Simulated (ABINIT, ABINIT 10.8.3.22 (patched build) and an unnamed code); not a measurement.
## Excitons of Be2C (Fm-3m): kernels and approximations

How far does the k mesh set the exciton binding of Be2C (Fm-3m)?

Main program and level: ABINIT 10.8.3.22 (patched build) and the unnamed code; PBE and many-body steps on it, plane waves.

The database entry behind the starting cell differs from later determinations by our own check (0.1 to 0.3 % short, probably kX units), so it need not match the best structure at ambient conditions.

### 1. The structure

It takes space group Fm-3m (No. 225, cubic). The conventional cell has a = 4.330 Å, b = 4.330 Å, c = 4.330 Å, α = 90.00°, β = 90.00°, γ = 90.00°. Nearest to Be lie 4 C at 1.87 Å. Nearest to C lie 8 Be at 1.87 Å. Farther neighbours are not listed.

Structure file:

```cif
data_structure
_symmetry_space_group_name_H-M 'P 1'
_symmetry_Int_Tables_number 1
_cell_length_a 3.0618
_cell_length_b 3.0618
_cell_length_c 3.0618
_cell_angle_alpha 60.000
_cell_angle_beta 60.000
_cell_angle_gamma 60.000
_cell_volume 20.30
loop_
_atom_site_label
_atom_site_type_symbol
_atom_site_fract_x
_atom_site_fract_y
_atom_site_fract_z
_atom_site_occupancy
Be1 Be 0.25000 0.25000 0.25000 1
Be2 Be 0.75000 0.75000 0.75000 1
C3 C 0.00000 0.00000 0.00000 1
```

The cell and positions come from the Crystallography Open Database and are kept as given unless a step says otherwise.

### 2. Empty states on the mesh, 4×4×4 mesh, 28 bands

This step: ABINIT 10.8.3.22 (patched build); DFT, PBE, plane waves, norm-conserving pseudopotentials.

The sums over transitions need many empty states on a uniform mesh; this step solves for them.

Contents of run.abi:

```
acell 3*1.0 Angstrom
rprim 
  -0.000000000000 2.165000000000 2.165000000000
  2.165000000000 0.000000000000 2.165000000000
  2.165000000000 2.165000000000 -0.000000000000
ntypat 2
znucl 4 6
natom 3
typat 1 1 2
xred 
  0.250000000000 0.250000000000 0.250000000000
  0.750000000000 0.750000000000 0.750000000000
  0.000000000000 0.000000000000 0.000000000000
pp_dirpath "pseudos"
pseudos "Be.upf, C.upf"
ecut 38
ngkpt 4 4 4
nshiftk 1
shiftk 0 0 0
kptopt 1
chksymbreak 0
iscf -2
irdden 1
istwfk *1
nband 28
nbdbuf 4
tolwfr 1e-09
nstep 60
prtvol 0
indata_prefix "in"
outdata_prefix "out"
tmpdata_prefix "tmp"
```

Run with:

```console
abinit run.abi > log
```

Numbers of over 12 decimals in the logs are rounded to 6 here.

The program printed:

```text
.Version 10.8.3.22 of ABINIT. v10.8.2 released Aug 2026.

 Symmetries : space group Fm -3 m (#225); Bravais cF (face-center cubic)
[... echo of the input left out ...]
== DATASET  1 ==================================================================
-   mpi_nproc: 1, omp_nthreads: -1 (-1 if OMP is not activated)

--- !DatasetInfo
iteration_state: {dtset: 1, }
dimensions: {natom: 3, nkpt: 8, mband: 28, nsppol: 1, nspinor: 1, nspden: 1, mpw: 1540, }
cutoff_energies: {ecut:  38.0, pawecutdg:  -1.0, }
[...]
0.44785    0.54267    0.77960    0.77960    0.77960    0.90978    0.90978    1.00967
   1.22410    1.36942    1.36942    1.36942    1.94536    1.94536    1.94536    2.05658
   2.05658    2.10709    2.10709    2.10709
 prteigrs : prtvol=0 or 1, do not print more k-points.

== END DATASET(S) ==============================================================
================================================================================

 -outvars: echo values of variables after computation  --------
            nband          28
             nkpt           8
          spgroup         225
 [... the other variables as echoed above ...]

 Calculation completed.
```

It took 4.7 s on 1 MPI rank of Arm Neoverse V2, shared host; peak memory 0.06 GiB.

This step gave:

* gap: 1.174 eV
* k of the valence top: 0, 0, 0
* k of the conduction bottom: 0.5, 0.5, 0
* least direct gap: 4.172 eV
* k points computed: 8
* lowest point of the top converged band, above the valence top: 37.99 eV

On this mesh the gap is 1.174 eV.

The density comes from a self-consistent run that is not shown.

### 3. Screening, 4×4×4 mesh, 24 bands, screening to 119.7 eV

The RPA dielectric matrix is built and inverted for each q.

This step: RPA screening on PBE, plane waves, norm-conserving pseudopotentials.

Edit run.abi of step 2 so:

```diff
@@ -21,10 +21,11 @@
 chksymbreak 0
-iscf -2
-irdden 1
 istwfk *1
-nband 28
-nbdbuf 4
-tolwfr 1e-09
-nstep 60
-prtvol 0
+occopt 1
+irdwfk 1
+optdriver 3
+nband 24
+ecuteps 4.4
+inclvkb 2
+awtr 1
+symchi 1
 indata_prefix "in"
```

Run with:

```console
abinit run.abi > log
```

The program printed:

```text
.Version 10.8.3.22 of ABINIT. v10.8.2 released Aug 2026.

 Symmetries : space group Fm -3 m (#225); Bravais cF (face-center cubic)
[... echo of the input left out ...]
== DATASET  1 ==================================================================
-   mpi_nproc: 1, omp_nthreads: -1 (-1 if OMP is not activated)

--- !DatasetInfo
iteration_state: {dtset: 1, }
dimensions: {natom: 3, nkpt: 8, mband: 24, nsppol: 1, nspinor: 1, nspden: 1, mpw: 1540, }
cutoff_energies: {ecut:  38.0, pawecutdg:  -1.0, }
[...]
--------------------------------------------------------------------------------
[... chi0 elements left out ...]
 For q-point:  0.000010 0.000020 0.000030
  dielectric constant =   8.2497
  dielectric constant without local fields =   9.0110

  Average fulfillment of the sum rule on Im[epsilon] for q-point    1 :     40.14  [%]
[... wings left out ...]
  q-point number  2        q = ( 0.250000, 0.000000, 0.000000) [r.l.u.]
--------------------------------------------------------------------------------
[... chi0 elements left out ...]
  Average fulfillment of the sum rule on Im[epsilon] for q-point    2 :     65.23  [%]

 [... 6 further q-points ...]
```

The job ended after 3.9 s (1 MPI rank; peak memory 0.11 GiB).

This step gave:

```yaml
eps_infinity_with_local_fields_on_this_mesh_along_the_program_s_q_direction: 8.250
the_same_without_local_fields: 9.011
plasma_frequency: 28.55 eV
plane_waves_in_the_screening_matrix: 59
```

Local fields lower ε∞ by 8 %. On a Γ-centred mesh this coarse the value itself is usually too large, while a short band sum pulls it down.

### 4. Self-energy, 4×4×4 mesh, 24 bands, screening to 119.7 eV

The self-energy is evaluated for the states that the input lists, and the levels follow from it, in one-shot runs by the linearised quasiparticle equation.

This step: G0W0 on PBE, plane waves, norm-conserving pseudopotentials.

Edit run.abi of step 3 so:

```diff
@@ -24,8 +24,17 @@
 irdwfk 1
-optdriver 3
+optdriver 4
 nband 24
+gwcalctyp 0
+ecutsigx 38
+symsigma 1
+nkptgw 2
+kptgw 
+  0.0000000000 0.0000000000 0.0000000000
+  0.5000000000 0.5000000000 0.0000000000
+bdgw 
+  4 9
+  5 8
 ecuteps 4.4
-inclvkb 2
-awtr 1
-symchi 1
+irdscr 1
+ppmodel 1
 indata_prefix "in"
```

Run with:

```console
abinit run.abi > log
```

The program printed:

```text
.Version 10.8.3.22 of ABINIT. v10.8.2 released Aug 2026.

 Symmetries : space group Fm -3 m (#225); Bravais cF (face-center cubic)
[... echo of the input left out ...]
== DATASET  1 ==================================================================
-   mpi_nproc: 1, omp_nthreads: -1 (-1 if OMP is not activated)

--- !DatasetInfo
iteration_state: {dtset: 1, }
dimensions: {natom: 3, nkpt: 8, mband: 24, nsppol: 1, nspinor: 1, nspden: 1, mpw: 1540, }
cutoff_energies: {ecut:  38.0, pawecutdg:  -1.0, }
[...]
Band     E0 <VxcDFT>   SigX SigC(E0)      Z dSigC/dE  Sig(E)    E-E0       E
[...]
7   9.189 -11.110  -6.719  -3.578   0.829  -0.206 -10.436   0.674   9.864
        8  13.803 -12.523  -6.887  -4.295   0.822  -0.216 -11.420   1.103  14.906

== END DATASET(S) ==============================================================
================================================================================

 -outvars: echo values of variables after computation  --------
           etotal      0.0000000000E+00
            nband          24
             nkpt           8
          spgroup         225
 [... the other variables as echoed above ...]

 Calculation completed.
```

The job ended after 2.2 s (1 MPI rank; peak memory 0.12 GiB).

This step gave:

```yaml
g0w0_gap_on_the_points_computed: 1.619 eV
starting_gap_on_the_mesh: 1.174 eV
k_of_the_valence_top: 0, 0, 0
k_of_the_conduction_bottom: 0.5, 0.5, 0
least_direct_g0w0_gap_on_the_computed_points: 5.113 eV
```

The gap on the mesh goes from 1.17 eV to 1.62 eV, a correction of +0.44 eV.

The gap opens by 0.445 eV; the next steps shift the empty bands rigidly by 0.445 eV. The least direct G0W0 gap is 5.113 eV, so this shift leaves the direct transitions −0.50 eV off.

### 5. Excitons

Light makes an electron and a hole together. The Bethe-Salpeter equation adds their screened attraction and their exchange, in a window of bands around the gap.

This step: Bethe-Salpeter equation on PBE with a scissors shift, plane waves, norm-conserving pseudopotentials.

Edit run.abi of step 4 so:

```diff
@@ -24,17 +24,17 @@
 irdwfk 1
-optdriver 4
-nband 24
-gwcalctyp 0
-ecutsigx 38
-symsigma 1
-nkptgw 2
-kptgw 
-  0.0000000000 0.0000000000 0.0000000000
-  0.5000000000 0.5000000000 0.0000000000
-bdgw 
-  4 9
-  5 8
-ecuteps 4.4
+optdriver 99
+bs_calctype 1
+mbpt_sciss 0.445 eV
+bs_loband 4
+nband 9
+bs_exchange_term 1
+bs_coulomb_term 11
+bs_coupling 0
+bs_algorithm 1
+bs_freq_mesh 0 11 0.1 eV
+zcut 0.15 eV
+ecuteps 4
+ecutwfn 19
+inclvkb 2
 irdscr 1
-ppmodel 1
 indata_prefix "in"
```

Run with:

```console
abinit run.abi > log
```

The program printed:

```text
.Version 10.8.3.22 of ABINIT. v10.8.2 released Aug 2026.

 Symmetries : space group Fm -3 m (#225); Bravais cF (face-center cubic)
[... echo of the input left out ...]
== DATASET  1 ==================================================================
-   mpi_nproc: 1, omp_nthreads: -1 (-1 if OMP is not activated)

--- !DatasetInfo
iteration_state: {dtset: 1, }
dimensions: {natom: 3, nkpt: 8, mband: 9, nsppol: 1, nspinor: 1, nspden: 1, mpw: 560, }
cutoff_energies: {ecut:  19.0, pawecutdg:  -1.0, }
electrons: {nelect:   1.20000000E+01, charge:   0.00000000E+00, occopt:   1.00000000E+00, tsmear:   1.00000000E-02, }

 Exciton: Calculation of dielectric properties by solving the Bethe-Salpeter equation
 in frequency domain and reciprocal space on a transitions basis set.
 Based on a program developed by L. Reining, V. Olevano, F. Sottile,
 S. Albrecht, and G. Onida. Incorporated in ABINIT by M. Giantomassi.

.Using double precision arithmetic ; gwpc =  8

[... cell and pseudopotentials left out ...]
--------------------------------------------------------------------------------

 ==== K-mesh for the wavefunctions ====
 Number of points in the irreducible wedge :     8
[... list of points left out ...]
 Together with 48 symmetry operations and time-reversal symmetry
 yields    64 points in the full Brillouin Zone.

 ==== Q-mesh for the screening function ====
 Number of points in the irreducible wedge :     8
[... list of points left out ...]
 Together with 48 symmetry operations and time-reversal symmetry
 yields    64 points in the full Brillouin Zone.

 vcoul_init : cutoff-mode = AUXILIARY_FUNCTION
 q-points for optical limit:   1
     1)      0.000010    0.000020    0.000030
 setmesh: FFT mesh size selected  =    18x   18x   18
          total number of points  =         5832

 ==== Fundamental parameters for the solution of the Bethe-Salpeter equation: ====
 Algorithm: Direct diagonalization.
 Dimension of the v, W matrices,  npweps  = 59
 Cutoff for the wavefunctions,    npwwfn  = 537
 Number of k-points in the IBZ,   nkibz   = 8
 Highest empty band included,     nband   = 9
 === Spin UP ===
 Number of resonant transitions          576
 Lowest occupied state                   4
 Highest occupied state                  6
 Lowest unoccupied state                 7
 Highest unoccupied state                9
 Minimum frequency [eV]           Emin    =   0.00
 Maximum frequency [eV]           Emax    =  11.00
 Frequency step [eV]              dE      =   0.10
 Lorentzian broadening [eV]       eta     =   0.15
 RPA L0 with KS energies and KS wavefunctions
 Scissors operator energy [eV] =          0.45
 Local fields effects (v term) included
 Excitonic effects (W term) included
 Full W_GG' included
 W is read from an external SCR file
 Resonant-only calculation (Hermitian case)

 Calculating epsilon_Macro(q-->0,w), along the following directions:
 q = (  0.751876  0.000000  0.000000) [r.l.u.]
 q = (  0.000000  0.751876  0.000000) [r.l.u.]
 q = (  0.000000  0.000000  0.751876) [r.l.u.]
 q = (  0.000000  0.651144  0.651144) [r.l.u.]
 q = (  0.651144  0.000000  0.651144) [r.l.u.]
 q = (  0.651144  0.651144  0.000000) [r.l.u.]
 Number of electrons calculated from density =   11.9787; Expected =   12.0000
 average of density, n =  0.087460
 r_s =    1.3976
 omega_plasma =   28.5273 [eV]

. Writing resonant excitonic Hamiltonian on file out_BSR; file size=   0.00 [Gb].
 Direct diagonalization of the resonant excitonic Hamiltonian, Matrix size= 576
. Using LAPACK sequential version.
 Excitonic eigenvalues in eV up to n=   32
   4.17103   4.17130   4.17159   4.17489   4.17497   4.19002   4.19045   4.19053
   4.19068   5.89522   5.89926   5.89949   5.90750   5.91515   5.91676   6.55340
   6.55495   6.58629   6.62784   6.62969   6.63800   6.64154   6.64303   6.67261
   6.67374   6.68650   6.69078   6.70068   6.70120   6.70507   6.70529   6.70619

 First excitonic eigenvalue=    4.17 [eV]
 Last  excitonic eigenvalue=   20.04 [eV]

 GW  direct gap       4.62  0.00 [eV]
 EXC direct gap       4.17  0.00 [eV]
 EXC binding energy   0.45  0.00 [eV]

 Excitonic eigenvalues up to the GW energy gap [eV]
  1 (  4.17  0.00)
  2 (  4.17  0.00)
  3 (  4.17  0.00)
  4 (  4.17  0.00)
  5 (  4.17  0.00)
  6 (  4.19  0.00)
  7 (  4.19  0.00)
  8 (  4.19  0.00)
  9 (  4.19  0.00)

 Macroscopic dielectric function:
 omega [eV] <KS_RPA_nlf>  <GW_RPA_nlf>  <BSE>
   0.0000   8.5180   0.0000   8.0461   0.0000   8.8840   0.0000
   0.1000   8.5198   0.0056   8.0476   0.0044   8.8861   0.0063
   0.2000   8.5254   0.0111   8.0521   0.0089   8.8924   0.0127
   0.3000   8.5346   0.0167   8.0595   0.0134   8.9030   0.0191
   0.4000   8.5476   0.0224   8.0699   0.0179   8.9178   0.0256
   0.5000   8.5645   0.0282   8.0833   0.0225   8.9370   0.0322
   0.6000   8.5851   0.0341   8.0998   0.0272   8.9607   0.0389
   0.7000   8.6098   0.0401   8.1195   0.0319   8.9888   0.0458
   0.8000   8.6385   0.0463   8.1423   0.0368   9.0216   0.0530
   0.9000   8.6714   0.0527   8.1684   0.0418   9.0592   0.0603

 Writing KS-RPA macroscopic dielectric function without local fields to file: out_RPA_NLF_MDF
 Writing GW-RPA macroscopic dielectric function without local fields to file: out_GW_NLF_MDF
 Writing EXC Macroscopic dielectric function to file: out_EXC_MDF

== END DATASET(S) ==============================================================
================================================================================

 -outvars: echo values of variables after computation  --------
           etotal      0.0000000000E+00
            nband           9
             nkpt           8
          spgroup         225
 [... the other variables as echoed above ...]

 Calculation completed.
```

Run time: 9.3 s. Hardware: 1 MPI rank; peak memory 0.06 GiB.

This step gave:

| Property | Result |
| --- | --- |
| direct gap of the transition levels | 4.616 eV |
| transitions in the window | 576 |
| first strong exciton (over a fiftieth of the strongest listed) | 4.190 eV |
| lowest state | 4.171 eV |
| binding of the lowest state below the direct gap | 0.4453 eV |
| Coulomb term of one mesh cell | 0.4543 eV |

The binding is 0.98 times the screened Coulomb term of one mesh cell (0.45 eV), so it is not shown settled.

The lowest state lies at 4.171 eV, 0.445 eV under the direct gap.

Lines within 3 meV are set at the lowest of them, and the highest group, which the list may cut short, is left out. Exciton lines, with heights relative to the strongest:

| position (eV) | lines merged | oscillator strength, relative |
| --- | --- | --- |
| 4.171 | 3 | 0.0 |
| 4.175 | 2 | 0.0 |
| 4.190 | 4 | 100 |
| 5.895 | 1 | 0.1 |
| 5.899 | 2 | 13 |
| 5.907 | 1 | 29 |
| 5.915 | 2 | 34 |

The ε₂ has structure finer than the step of the table below, so its rows give means over 0.5 eV, whole bins alone (the curve runs from 0 to 10.9 eV). Peaks (eV: height): BSE 4.20: 19.4, 5.90: 17.5, 6.70: 57.0; no electron-hole interaction 4.60: 15.8, 7.80: 71.5; Kohn-Sham, no shift 4.20: 15.5, 7.30: 71.3.

Mean over the three Cartesian directions of q; broadening 0.15 eV; transition window only. Limits: finite bands, cutoff and mesh; coarse k mesh; exciton not shown settled in the k mesh. ε₂ against photon energy; means over each step:

| photon energy (eV) | BSE | no electron-hole interaction | Kohn-Sham, no shift |
| --- | --- | --- | --- |
| 0.5 | 0.0324 | 0.0226 | 0.0283 |
| 1.0 | 0.0685 | 0.0471 | 0.0597 |
| 1.5 | 0.113 | 0.0762 | 0.0984 |
| 2.0 | 0.176 | 0.114 | 0.152 |
| 2.5 | 0.278 | 0.168 | 0.239 |
| 3.0 | 0.493 | 0.260 | 0.423 |
| 3.5 | 1.26 | 0.463 | 1.10 |
| 4.0 | 9.33 | 1.29 | 8.07 |
| 4.5 | 6.17 | 9.02 | 4.65 |
| 5.0 | 1.88 | 3.62 | 1.44 |
| 5.5 | 4.23 | 1.44 | 2.94 |
| 6.0 | 12.9 | 3.57 | 7.80 |
| 6.5 | 34.1 | 7.75 | 18.0 |
| 7.0 | 41.4 | 21.0 | 36.1 |
| 7.5 | 17.5 | 39.3 | 39.5 |
| 8.0 | 7.06 | 34.0 | 11.8 |
| 8.5 | 4.24 | 11.3 | 4.53 |
| 9.0 | 2.27 | 4.26 | 3.72 |
| 9.5 | 0.944 | 3.36 | 1.29 |
| 10.0 | 1.93 | 1.30 | 2.34 |
| 10.5 | 2.33 | 2.43 | 2.84 |

### 6. Triplet (no exchange term)

Edit run.abi of step 5 so:

```diff
@@ -29,3 +29,3 @@
 nband 9
-bs_exchange_term 1
+bs_exchange_term 0
 bs_coulomb_term 11
@@ -33,3 +33,3 @@
 bs_algorithm 1
-bs_freq_mesh 0 11 0.1 eV
+bs_freq_mesh 0 9 0.05 eV
 zcut 0.15 eV
```

Run with:

```console
abinit run.abi > log
```

The program printed:

```text
.Version 10.8.3.22 of ABINIT. v10.8.2 released Aug 2026.

 Symmetries : space group Fm -3 m (#225); Bravais cF (face-center cubic)
[... echo of the input left out ...]
== DATASET  1 ==================================================================
-   mpi_nproc: 1, omp_nthreads: -1 (-1 if OMP is not activated)

--- !DatasetInfo
iteration_state: {dtset: 1, }
dimensions: {natom: 3, nkpt: 8, mband: 9, nsppol: 1, nspinor: 1, nspden: 1, mpw: 560, }
cutoff_energies: {ecut:  19.0, pawecutdg:  -1.0, }
electrons: {nelect:   1.20000000E+01, charge:   0.00000000E+00, occopt:   1.00000000E+00, tsmear:   1.00000000E-02, }

 Exciton: Calculation of dielectric properties by solving the Bethe-Salpeter equation
 in frequency domain and reciprocal space on a transitions basis set.
 Based on a program developed by L. Reining, V. Olevano, F. Sottile,
 S. Albrecht, and G. Onida. Incorporated in ABINIT by M. Giantomassi.

.Using double precision arithmetic ; gwpc =  8

[... cell and pseudopotentials left out ...]
--------------------------------------------------------------------------------

 ==== K-mesh for the wavefunctions ====
 Number of points in the irreducible wedge :     8
[... list of points left out ...]
 Together with 48 symmetry operations and time-reversal symmetry
 yields    64 points in the full Brillouin Zone.

 ==== Q-mesh for the screening function ====
 Number of points in the irreducible wedge :     8
[... list of points left out ...]
 Together with 48 symmetry operations and time-reversal symmetry
 yields    64 points in the full Brillouin Zone.

 vcoul_init : cutoff-mode = AUXILIARY_FUNCTION
 q-points for optical limit:   1
     1)      0.000010    0.000020    0.000030
 setmesh: FFT mesh size selected  =    18x   18x   18
[...]
average of density, n =  0.087460
 r_s =    1.3976
 omega_plasma =   28.5273 [eV]

. Writing resonant excitonic Hamiltonian on file out_BSR; file size=   0.00 [Gb].
 Direct diagonalization of the resonant excitonic Hamiltonian, Matrix size= 576
. Using LAPACK sequential version.
 Excitonic eigenvalues in eV up to n=   32
   4.15119   4.15155   4.15199   4.15897   4.15942   4.15993   4.16140   4.17388
   4.17396   5.86134   5.86944   5.86969   5.88651   5.89967   5.90140   6.42956
   6.44714   6.45415   6.48104   6.48761   6.49069   6.53107   6.62819   6.62884
   6.65100   6.65210   6.67212   6.68016   6.68519   6.69111   6.69141   6.69155

 First excitonic eigenvalue=    4.15 [eV]
 Last  excitonic eigenvalue=   20.03 [eV]

 GW  direct gap       4.62  0.00 [eV]
 EXC direct gap       4.15  0.00 [eV]
 EXC binding energy   0.47  0.00 [eV]

 Excitonic eigenvalues up to the GW energy gap [eV]
  1 (  4.15  0.00)
  2 (  4.15  0.00)
  3 (  4.15  0.00)
[...]
8 (  4.17  0.00)
  9 (  4.17  0.00)

 Macroscopic dielectric function:
 omega [eV] <KS_RPA_nlf>  <GW_RPA_nlf>  <BSE>
   0.0000   8.5180   0.0000   8.0461   0.0000   9.3203   0.0000
   0.0500   8.5184   0.0028   8.0465   0.0022   9.3209   0.0036
   0.1000   8.5198   0.0056   8.0476   0.0044   9.3227   0.0073
[...]
0.4000   8.5476   0.0224   8.0699   0.0179   9.3592   0.0294
   0.4500   8.5556   0.0253   8.0762   0.0202   9.3696   0.0332

 Writing KS-RPA macroscopic dielectric function without local fields to file: out_RPA_NLF_MDF
 Writing GW-RPA macroscopic dielectric function without local fields to file: out_GW_NLF_MDF
 Writing EXC Macroscopic dielectric function to file: out_EXC_MDF

== END DATASET(S) ==============================================================
================================================================================

 -outvars: echo values of variables after computation  --------
           etotal      0.0000000000E+00
            nband           9
             nkpt           8
          spgroup         225
 [... the other variables as echoed above ...]

 Calculation completed.
```

It took 9.2 s on 1 MPI rank; peak memory 0.06 GiB.

The lowest triplet lies at 4.151 eV; without spin-orbit coupling triplets are dark, so no spectrum is read.

[end of part 1 of 3]

[Paths, hosts, dates, memory and timing lines, banners, echoed tables and standing remarks are left out of the program output.]

[Logs are printed without paths, hosts, clocks, repeated set-up lines and the standing remarks that a program may print on its own settings, such as how far it seeks lower states.]

[Runs of the session that timed out or met a known fault of the program may be left out.]

[Hosts, paths, dates, database ids (printed as entryN), source tags and the programs' standing remarks are cut or masked in the printed files.]

[G0W0 gaps are taken among the corrected bands and points alone; a level outside them can change the order at an edge.]

[Where the unnamed code stands beside ABINIT at settings called matched, ABINIT's density can come from a denser mesh and the files from another edition; pairs whose starting gaps differed by over 0.03 eV were left out, so agreement reads better than it is.]
